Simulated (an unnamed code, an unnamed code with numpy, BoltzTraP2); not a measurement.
# Strain and the band edges of SrO, part 2 of 2

Aim: how do the band edges of SrO move and split under small strains? The cell was relaxed beforehand at this level; its volume lies 6.2 % under that of the starting entry.

unnamed code; DFT LDA, scalar-relativistic, plane waves, PAW.

So far. Step 5 (Strained cell: uniform, -0.5 %): The run ends at a pressure of 1.57 GPa. Step 8 (Strained cell: along z, +0.5 %): At this level the gap is 2.96 eV on the k-mesh of the self-consistent run, which can miss the band edges.

## Step 9: Strained cell: along z, -0.5 %

The same strain reversed: the difference of the two runs gives the linear term.

The cell differs from the one that the last finished run ended in (c 6.116 → 6.056 Å).

The input, input.yaml:

```yaml
crystal:
  lattice:
    - [3.4776753869, 0.0, 0.0]
    - [-1.7388376934, 3.0117552312, 0.0]
    - [0.0, 0.0, 6.0555806999]
  atoms:
    - { symbol: Sr, position: [0.3333333333, 0.6666666667, 0.25] }
    - { symbol: Sr, position: [0.6666666667, 0.3333333333, 0.75] }
    - { symbol: O, position: [0.0, 0.0, 0.0] }
    - { symbol: O, position: [0.0, 0.0, 0.5] }
kpoints:
  mp_grid: { grid: [6, 6, 4] }
hamiltonian:
  xc: lda
scf:
  occupations: { method: gaussian, width: 0.01 }
  n_extra_bands: 7
output:
  forces: true
  stress: true
  eigenvalues: true
  eigenstates:
    kpoints:
      - [0.5, 0.5, 0.0]
      - [0.0, 0.5, 0.0]
      - [0.5, 0.0, 0.0]
      - [0.0, 0.0, 0.0]
      - [0.0, 0.0, 0.0]
  write_potential: true
  volumetric_format: npy
```

Launch:

```sh
dft run input.yaml --threads 2 --pin off --max-ram 5120MiB --backend cpu --events-out ev --progress --plain --runs-dir out
```

Numbers of over 12 decimals in the logs are rounded to 6 here.

What it wrote:

```text
[...]
Crystal: 4 atoms, lattice volume = 63.426 Å³
Basis set: ecut = 420 eV, 1275 PW (Γ)
Bands: 23, of which v1, the nominal top of the filled ones, is band 16 counted from 1 (15 counted from 0)
Symmetry: 24 space group operations
[...]
k-points: 21 of 144
[...]
k-point 0: bands = [... 12 lower, 7.7509, 7.9988, 7.9988, 8.9269, 12.1721, 13.9364, 14.0385, 15.1972, ... 3 higher]
  k-point 1: bands = [... 12 lower, 7.7709, 7.9452, 7.9452, 8.2871, 12.7567, 13.9700, 14.3213, 15.5151, ... 3 higher]
  k-point 2: bands = [... 12 lower, 7.8407, 7.8407, 7.8407, 7.8407, 13.7451, 13.7451, 15.0510, 15.0510, ... 3 higher]
  k-point 20: bands = [... 12 lower, 7.7070, 7.7070, 8.2828, 8.2828, 13.9777, 13.9777, 15.7685, 15.7685, ... 3 higher]
[key lines of the parts left out:]
SCF converged after 6 iterations
Free energy (F): -8005.352644 eV
Fermi energy:    10.386092 eV
P = ⅓ Tr σ = 0.5689 GPa (5.689 kbar)
```

Elapsed: 1.4 s, on 2 threads of Arm Neoverse V2, shared host; peak memory 0.29 GiB; 2.5 s of CPU time.

From the run's Fermi level; bands 1 to 16 are filled. Levels at the listed points:

```
 k1   k2  k3  band 14 (eV)  band 15 (eV)  band 16 (eV)  band 17 (eV)  band 18 (eV)  band 19 (eV)
0.5  0.5   0        -2.833        -2.018        -1.711         1.459         4.375         4.649
  0  0.5   0        -2.833        -2.018        -1.711         1.459         4.375         4.649
0.5    0   0        -2.833        -2.018        -1.711         1.459         4.375         4.649
  0    0   0        -2.387        -2.387        -1.459         1.786          3.55         3.652
  0    0   0        -2.387        -2.387        -1.459         1.786          3.55         3.652
```

The run ends at a pressure of 0.57 GPa.

## Step 10: Deformation potentials

Levels of different cells share no zero. Differences between bands need none; single edges are taken against the potential at the nuclei.

This step: DFT LDA, scalar-relativistic, plane waves, PAW (unnamed code with numpy post-processing).

Numbers from this step:

- modulus for uniform scaling (Voigt): 100.8 GPa
- conduction volume potential: 2.236 eV, from the electrostatic potential at the nuclei
- valence volume potential: 2.151 eV, from the electrostatic potential at the nuclei
- longitudinal constants: 165.8, 165.8, 252.4 GPa, along x, y and z of the run's Cartesian frame, ions relaxed
- effective acoustic potentials: 2.38, 2.82 eV, electrons and holes, as the scattering model takes them: the volume part, with a shear part where a uniaxial potential or b and d were obtained; below cubic symmetry the r.m.s. over the strain directions that were run, each counted once
- bulk modulus: 99.7 GPa
- volume deformation potential of the gap: 0.085 eV, dE_gap/dlnV
- pressure coefficient of the gap: 2.5 meV/GPa

Central differences at +-0.005; hydro per unit volume strain; mean over a degenerate set; potential at the nuclei: smooth potential under a Gaussian of 0.2 Å, mean over atoms; neither reference gives absolute potentials. Deformation, by row:

```
strain        band  point  kx (Å⁻¹)  ky (Å⁻¹)  kz (Å⁻¹)  dE/d(strain), from the electrostatic potential at the nuclei (eV)  the same from the deepest semicore band (eV)  lowest branch less the mean (eV)  highest branch less the mean (eV)
 hydro  conduction      M    -0.903     0.522         0                                                              2.236                                             -                                 -                                  -
 hydro  conduction      Γ         0         0         0                                                             -3.764                                             -                                 -                                  -
 hydro     valence      Γ         0         0         0                                                              2.151                                             -                                 -                                  -
    xx  conduction      M    -0.903     0.522         0                                                              1.663                                             -                                 -                                  -
    xx  conduction      M         0    -1.043         0                                                              2.771                                             -                                 -                                  -
    xx  conduction      Γ         0         0         0                                                             -4.375                                             -                                 -                                  -
    xx     valence      Γ         0         0         0                                                              3.811                                             -                                 -                                  -
    zz  conduction      M    -0.903     0.522         0                                                              2.639                                             -                                 -                                  -
    zz  conduction      Γ         0         0         0                                                             -2.543                                             -                                 -                                  -
    zz     valence      Γ         0         0         0                                                              -1.17                                             -                                 -                                  -
```

One per cent more volume, by uniform scaling, moves the gap of 2.94 eV by +1 meV.

## Step 11: Summary of results

| Quantity | Value |
| --- | --- |
| modulus for uniform scaling (Voigt) | 100.8 GPa |
| conduction volume potential | 2.236 eV, from the electrostatic potential at the nuclei |
| valence volume potential | 2.151 eV, from the electrostatic potential at the nuclei |
| longitudinal constants | 165.8, 165.8, 252.4 GPa, along x, y and z of the run's Cartesian frame, ions relaxed |
| effective acoustic potentials | 2.38, 2.82 eV, electrons and holes, as the scattering model takes them: the volume part, with a shear part where a uniaxial potential or b and d were obtained; below cubic symmetry the r.m.s. over the strain directions that were run, each counted once |
| bulk modulus | 99.7 GPa |
| volume deformation potential of the gap | 0.085 eV, dE_gap/dlnV |
| pressure coefficient of the gap | 2.5 meV/GPa |

In words: The gap changes by 0.09 eV per unit of uniform volume strain, and by 2 meV per GPa of hydrostatic pressure. The gap hardly moves with uniform scaling of the cell. Pressure strains the axes unevenly, so the pressure coefficient follows from the strain along each axis and is not the volume potential over the bulk modulus. Differences between bands need no reference. Shifts of a single edge depend on the reference, and the one used here is not absolute. Spin–orbit coupling is left out, which can shift and split bands of the heavier elements. Heavy hole masses rest on level differences of a few meV, which the changing plane-wave count disturbs at this cutoff; they can be off by a quarter. Below cubic symmetry pressure strains the axes unequally, so the pressure coefficient is built from the potentials along the axes and differs from −a/B.

[Launcher and loader lines and one remark on files are left out of these logs.]

[Logs are printed without paths, hosts, clocks, repeated set-up lines and the standing remarks that a program may print on its own settings, such as how far it seeks lower states.]

[Hosts, paths, dates, database ids (printed as entryN), source tags and the programs' standing remarks are cut or masked in the printed files.]
